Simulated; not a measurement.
## From PBE to G0W0: WS2 (layers cut from the bulk crystal)

Aim: the quasiparticle gap of WS2 (layers cut from the bulk crystal), starting from PBE.

Main program and level: unnamed code; PBE, then G0W0 on it, plane waves, PAW.

## Step 1: The starting structure

The cell holds 9 atoms: 6 S and 3 W. Its edges and angles: a = 3.156 Å, b = 3.156 Å, c = 53.800 Å, α = 90.0°, β = 90.0°, γ = 120.0°. It derives from WS2. Regions: layer 1, 3 atoms (2 S and 1 W); layer 2, 3 atoms (2 S and 1 W); layer 3, 3 atoms (2 S and 1 W). Vacuum lies along c.

The structure was relaxed with PBE-D3(BJ). The runs that relaxed it are not among those shown. Spin-orbit coupling is left out unless a step names it. The Coulomb interaction is cut off across the vacuum.

## Step 2: The PBE band structure

Levels along a band path and on the mesh show where this functional puts the band edges.

This step: DFT, PBE, plane waves, PAW; PAW set soft_1.

input.yaml reads:

```yaml
crystal:
  lattice:
    - [3.1561069924, 0.0, 0.0]
    - [-1.5780534962, 2.7332688324, 0.0]
    - [0.0, 0.0, 53.8]
  atoms:
    - { symbol: S, position: [0.6666666667, 0.3333333333, 0.3577893293] }
    - { symbol: W, position: [0.3333333333, 0.6666666667, 0.3870972833] }
    - { symbol: S, position: [0.6666666667, 0.3333333333, 0.4163693837] }
    - { symbol: S, position: [0.3333333333, 0.6666666667, 0.4707397701] }
    - { symbol: W, position: [0.6666666667, 0.3333333333, 0.5] }
    - { symbol: S, position: [0.3333333333, 0.6666666667, 0.5292602299] }
    - { symbol: S, position: [0.6666666667, 0.3333333333, 0.5836306163] }
    - { symbol: W, position: [0.3333333333, 0.6666666667, 0.6129027167] }
    - { symbol: S, position: [0.6666666667, 0.3333333333, 0.6422106707] }
  periodic: [true, true, false]
kpoints:
  mp_grid: { grid: [9, 9, 1] }
  band_path:
    path:
      - [0, 0, 0]
      - [0.5, 0, 0]
      - [0.3333333333333, 0.3333333333333, 0]
      - [0, 0, 0]
    npoints: 10
hamiltonian:
  xc: pbe
  pseudopotentials: { kind: paw, paw: { folder: soft_1 } }
scf:
  occupations: { method: fermi_dirac, width: 0.02 }
  n_extra_bands: 7
output:
  eigenvalues: true
  write_density: true
  write_potential: true
  elf: true
  volumetric_format: npy
```

Run with:

```sh
> dft run input.yaml --threads 2 --pin off --max-ram 73728MiB --backend cuda --events-out ev --progress --plain --runs-dir out --devices 1 --max-vram 13GiB
```

Numbers of over 12 decimals in the logs are rounded to 6 here.

Log:

```text
scf.n_extra_bands = 7 over 39 filled bands (N_el = 78.0): the run solves 46 bands
GPUs: using 1 of 1 available (devices: 1).
Engine: dft, x86_64-unknown-linux-gnu
Pseudopotentials: kind: paw
Pseudopotential: S, paw, valence charge 6, recommended cutoff 420 eV (normal), soft_1/S.paw
Pseudopotential: W, paw, valence charge 14, recommended cutoff 420 eV (normal), soft_1/W.paw
Functional definition: PBE
  parameter kappa = 0.804
  parameter beta = 0.066725
  exchange = pbe_x(kappa = kappa, mu = beta*pi^2/3)
  correlation = pbe_c(beta = beta)
device memory: the entry about to start is reckoned to put 4.3 GiB on a device that reports 49.9 GiB free (of which the cap on the GPU budget leaves the run 13.0 GiB)
GPU FFT provider: cuFFT
GPU libraries: cuBLAS 13.8.2, cuFFT 12.4.0, cuSOLVER 12.3.4
Crystal: 9 atoms, lattice volume = 464.105 Å³
Basis set: ecut = 420 eV, 8963 PW (Γ)
Bands: 46, of which v1, the nominal top of the filled ones, is band 39 counted from 1 (38 counted from 0)
Symmetry: 12 space group operations
Space group: P-6m2 (ITA 187), of the structure as read, at distance tolerance 7.7e-5 Å
k-points: 12 of 81 (time reversal used)
Non-local potential: S, projectors of the file, l = 0: 2, l = 1: 2, l = 2: 1
Non-local potential: W, projectors of the file, l = 0: 3, l = 1: 2, l = 2: 2, l = 3: 1
PAW form: soft (Blöchl's): semilocal exchange-correlation on the pseudo side does not see the compensation charge
PAW one-centre angular grid: S, 110 points (default); XC on 64 Gauss nodes
PAW one-centre angular grid: W, 590 points (default); XC on 64 Gauss nodes
Initial density: superposition of atomic densities (neutral atoms: chi_scale 0, normalization atom)
Initial wavefunctions: pseudopotential atomic-orbital guess
GPU buffer pool allocated for 207360 grid points (all kernels)
GPU transforms: local potential and band sums: pruned to the plane-wave sphere, on 24×24×360
Functional: x = pbe(κ = 0.804, μ = 0.219515), c = pbe(β = 0.066725)
SCF iter   1: F=—  HF=-36578.633012 eV  |F-HF|=—  |Δ(HF+E_count)|=         —  Δρ=2.75e-2  dr2=3.93e0  ethr=3.10e-3  ⟨swp⟩=12.5  Hψ=3904  notcnv=0
preconditioner: auto → Resta (q_TF=auto, 2.027 Å⁻¹)  ε∞=3.2  [insulator: Δε(μ)=1.225 eV  Ē_g=8.585 eV  σ=0.020 eV  W_gap=1.00  n_scr=34 (ndim 8)  ℏωp=12.7 eV  f_vac=0.647  D(μ)=0.00/eV (n_scr^D=0)  ε∞_Penn≈3.2  vacuum switching on, ρ_ref=5.3e-3 e/Å³]
SCF iter   2: F=—  HF=-36577.604318 eV  |F-HF|=—  |Δ(HF+E_count)|=    1.03e0  Δρ=1.17e-2  dr2=9.68e-1  ethr=3.10e-3  ⟨swp⟩=3.7  Hψ=1422  notcnv=0  defer=17
SCF iter   3: F=—  HF=-36577.472208 eV  |F-HF|=—  |Δ(HF+E_count)|=   1.32e-1  Δρ=6.99e-3  dr2=2.98e-1  ethr=1.24e-3  ⟨swp⟩=4.1  Hψ=1111  notcnv=0  defer=18
SCF iter   4: F=—  HF=-36577.431445 eV  |F-HF|=—  |Δ(HF+E_count)|=   4.08e-2  Δρ=2.00e-3  dr2=1.60e-2  ethr=3.83e-4  ⟨swp⟩=4.0  Hψ=1323  notcnv=0  defer=18
SCF iter   5: F=—  HF=-36577.431832 eV  |F-HF|=—  |Δ(HF+E_count)|=   3.87e-4  Δρ=4.00e-4  dr2=3.41e-3  ethr=2.05e-5  ⟨swp⟩=4.3  Hψ=1452  notcnv=0  defer=18
SCF iter   6: F=—  HF=-36577.432015 eV  |F-HF|=—  |Δ(HF+E_count)|=   1.83e-4  Δρ=2.60e-4  dr2=2.03e-3  ethr=4.37e-6  ⟨swp⟩=4.0  Hψ=1201  notcnv=0  defer=18
SCF iter   7: F=—  HF=-36577.431885 eV  |F-HF|=—  |Δ(HF+E_count)|=   1.30e-4  Δρ=1.17e-4  dr2=4.99e-4  ethr=2.60e-6  ⟨swp⟩=2.4  Hψ=716  notcnv=0  defer=18
SCF iter   8: F=—  HF=-36577.431845 eV  |F-HF|=—  |Δ(HF+E_count)|=   3.96e-5  Δρ=6.38e-5  dr2=4.22e-5  ethr=6.39e-7  ⟨swp⟩=3.3  Hψ=1032  notcnv=0  defer=18
SCF iter   9: F=—  HF=-36577.432152 eV  |F-HF|=—  |Δ(HF+E_count)|=   3.06e-4  Δρ=3.75e-5  dr2=1.31e-5  ethr=5.41e-8  ⟨swp⟩=3.2  Hψ=1149  notcnv=0  defer=18
SCF iter  10: F=—  HF=-36577.432149 eV  |F-HF|=—  |Δ(HF+E_count)|=   2.40e-6  Δρ=4.62e-6  dr2=1.55e-7  ethr=1.68e-8  ⟨swp⟩=3.5  Hψ=1236  notcnv=0  defer=18
SCF iter  11: F=-36577.432149 eV  HF=-36577.432149 eV  |F-HF|=2.55e-9  |Δ(HF+E_count)|=   7.43e-8  Δρ=1.25e-6  dr2=1.54e-8  ethr=1.28e-10  ⟨swp⟩=17.6  Hψ=2521  notcnv=0
SCF 1 converged in 11 iterations: F = -36577.432149 eV  dr2 = 1.54e-8
  greatest PAW one-centre occupation: 0.999 electrons in one spin orbital (limit 2), on the W atom at site 7 (counted from 0), in its partial waves of l = 0
device memory: the entry about to start is reckoned to put 3.0 GiB on a device that reports 49.8 GiB free (of which the cap on the GPU budget leaves the run 13.0 GiB)
NSCF: frozen V_eff on 31 k-points
WARN: The output density's exchange-correlation potential varies sharply where the density is thin. Do not read a vacuum level from v_tot or v_xc, or from such a field of the output density. On a cell that repeats whose density bears no net charge and no dipole along the vacuum's axis use v_es (v_loc + v_h of the components); under efield.dipole_correction with no amplitude use v_es + v_field, which holds any externa [...]
SCF converged after 11 iterations
Free energy (F): -36577.432149 eV
Harris-Foulkes:  -36577.432149 eV  (|F-HF|=2.55e-9)
Internal energy: -36577.432149 eV  (E = F + TS)
E sigma→0 (E₀):  -36577.432149 eV
Fermi energy:    -4.538931 eV
--- Per-component energies (eV) ---
  E_band       = -1867.857621
  E_kinetic    = 1904.516720
  E_local      = -487716.107140  (includes V_loc(G=0)·N_el)
  E_nonlocal   = 131.592301
  E_hartree    = 242774.665603
  E_xc         = -1338.611160
  E_vxc        = -1193.362854  (∫ρ·V_xc dr)
  E_paw        = -29384.169247  (= ΣΔE_a)
  E_vpaw       = -543.867466  (= ΣTr[D̂ρ^β])
  E_aug_tail   = 0.000463  (compensation charges beyond the density's cutoff)
  E_ewald      = 237050.680311
  E_smearing   = -0.000000  (= −TS)
  E_closure    = 0.000000  (closes the sum)
  Σ components = -36577.432149   (vs F -36577.432149, Δ=0.00e0)
--- Band table (eV; the first three rows and the last of 12) ---
  k-point 0: bands = [... 35 lower, -7.0346, -6.1013, -5.4980, -5.1305, -2.7770, -2.7770, -2.7695, -2.7695, ... 3 higher]
  k-point 1: bands = [... 35 lower, -6.7100, -6.1258, -5.7061, -5.5001, -3.0871, -3.0223, -2.9251, -2.9028, ... 3 higher]
  k-point 2: bands = [... 35 lower, -6.9589, -6.4735, -6.3942, -6.3840, -3.6279, -3.3638, -3.1827, -3.0784, ... 3 higher]
  k-point 11: bands = [... 35 lower, -8.0278, -5.7923, -5.7023, -5.6202, -3.7675, -3.7546, -3.7545, -2.9148, ... 3 higher]
```

Run time: 7 s. Hardware: 1 × NVIDIA H100 80GB HBM3 (shared by 6 runs) with 2 threads of AMD EPYC 7R13 (Zen 3), shared host; peak memory 1.1 GiB.

In the SCF lines HF is the Harris–Foulkes energy and dr2 the Hartree energy of the density residual, in eV; the loop may stop once dr2 is under the threshold and the program's other checks hold. Hψ counts applications of the Hamiltonian.

Numbers from this step:

| Item | Value |
| --- | --- |
| filled bands | 39 |
| gap | 1.131 eV |
| valence top at | Γ |
| conduction bottom at | k = (0.167, 0.167, 0.000) |
| least direct gap | 1.853 eV |
| cell height | 53.8 Å |
| thickness between outer atoms | 15.30 Å |
| ionisation potential (top face) | 5.130 eV |
| electron affinity (top face) | 4.000 eV |

Over mesh and path the gap is 1.131 eV, from k = Γ to k = (0.167, 0.167, 0.000). The least direct gap found is 1.853 eV, at k = (0.333, 0.333, 0.000). On the 9×9×1 mesh alone the same run gives 1.233 eV, so that mesh misses an edge of PBE: 1.233 − 1.131 = +0.102 eV. The program's warnings for this run: xc potential rough in thin density.

Electronic bands along the path, in eV, zero at the top of the highest nominally filled band:

```tsv
point	band 36	band 37	band 38	band 39	band 40	band 41	band 42	band 43
Γ	-1.90	-0.97	-0.37	0.00	2.35	2.35	2.36	2.36
halfway	-1.95	-1.53	-1.45	-1.42	1.50	1.79	1.92	2.02
M	-1.70	-1.62	-1.52	-1.46	2.39	2.41	2.42	2.70
halfway	-2.60	-1.12	-1.00	-0.91	2.03	2.08	2.11	2.78
K	-2.90	-0.66	-0.57	-0.49	1.36	1.38	1.38	2.22
halfway	-1.85	-1.47	-1.44	-1.43	1.13	1.44	1.77	2.16
Γ	-1.90	-0.97	-0.37	0.00	2.35	2.35	2.36	2.36
```

ELF in the ca plane at fractional y = 0.333, with atoms of S and W within 0.2 Å of it. It is the smooth field of the valence electrons, not physical close to the nuclei.

Values, 5 rows by 16 columns, each cell a mean:
```
0.00 0.00 0.00 0.00 0.03 0.40 0.84 0.71 0.41 0.50 0.72 0.64 0.13 0.40 0.44 0.44
0.00 0.00 0.00 0.00 0.06 0.59 0.89 0.22 0.45 0.52 0.23 0.82 0.05 0.19 0.50 0.50
0.00 0.00 0.00 0.00 0.03 0.40 0.84 0.69 0.41 0.50 0.70 0.65 0.14 0.40 0.44 0.44
0.00 0.00 0.00 0.00 0.00 0.05 0.28 0.43 0.26 0.27 0.43 0.17 0.45 0.71 0.37 0.37
0.00 0.00 0.00 0.00 0.00 0.04 0.26 0.42 0.25 0.25 0.42 0.15 0.46 0.73 0.37 0.37
```
Columns run along c (16.0 Å, from fractional 0.22 to 0.52 of the cell), rows up along a (3.2 Å). Atoms in or near the plane, at fractional coordinates: S at (0.36, 0.67), S at (0.42, 0.67), W at (0.50, 0.67).

Valence density in the ca plane at fractional y = 0.333, with atoms of S and W within 0.2 Å of it. It is the smooth field of the valence electrons, not physical close to the nuclei.

Values in e/Å³, 5 rows by 16 columns, each cell a mean:
```
0.0 0.0 0.0 0.0 0.0 0.0 0.4 0.9 0.4 0.5 0.9 0.3 0.1 0.3 1.8 1.8
0.0 0.0 0.0 0.0 0.0 0.0 0.7 0.7 0.5 0.6 0.7 0.6 0.1 0.2 3.8 3.8
0.0 0.0 0.0 0.0 0.0 0.0 0.4 0.9 0.5 0.5 0.9 0.3 0.1 0.3 1.9 1.9
0.0 0.0 0.0 0.0 0.0 0.0 0.1 0.3 0.6 0.5 0.3 0.1 0.2 0.5 0.4 0.4
0.0 0.0 0.0 0.0 0.0 0.0 0.1 0.3 0.5 0.5 0.3 0.1 0.2 0.5 0.4 0.4
```
Columns run along c (16.0 Å, from fractional 0.22 to 0.52 of the cell), rows up along a (3.2 Å). Atoms in or near the plane, at fractional coordinates: S at (0.36, 0.67), S at (0.42, 0.67), W at (0.50, 0.67).

[end of part 1 of 2]

[Paths, hosts, dates, memory and timing lines, banners, echoed tables and standing remarks are left out of the program output.]

[Logs are printed without paths, hosts, clocks, repeated set-up lines and the standing remarks that a program may print on its own settings, such as how far it seeks lower states.]

[Runs of the session that timed out or met a known fault of the program may be left out.]

[Cells called generated may have been cut or substituted from an entry of the Crystallography Open Database or the Materials Project.]

[Hosts, paths, dates, database ids (printed as entryN), source tags and the programs' standing remarks are cut or masked in the printed files.]
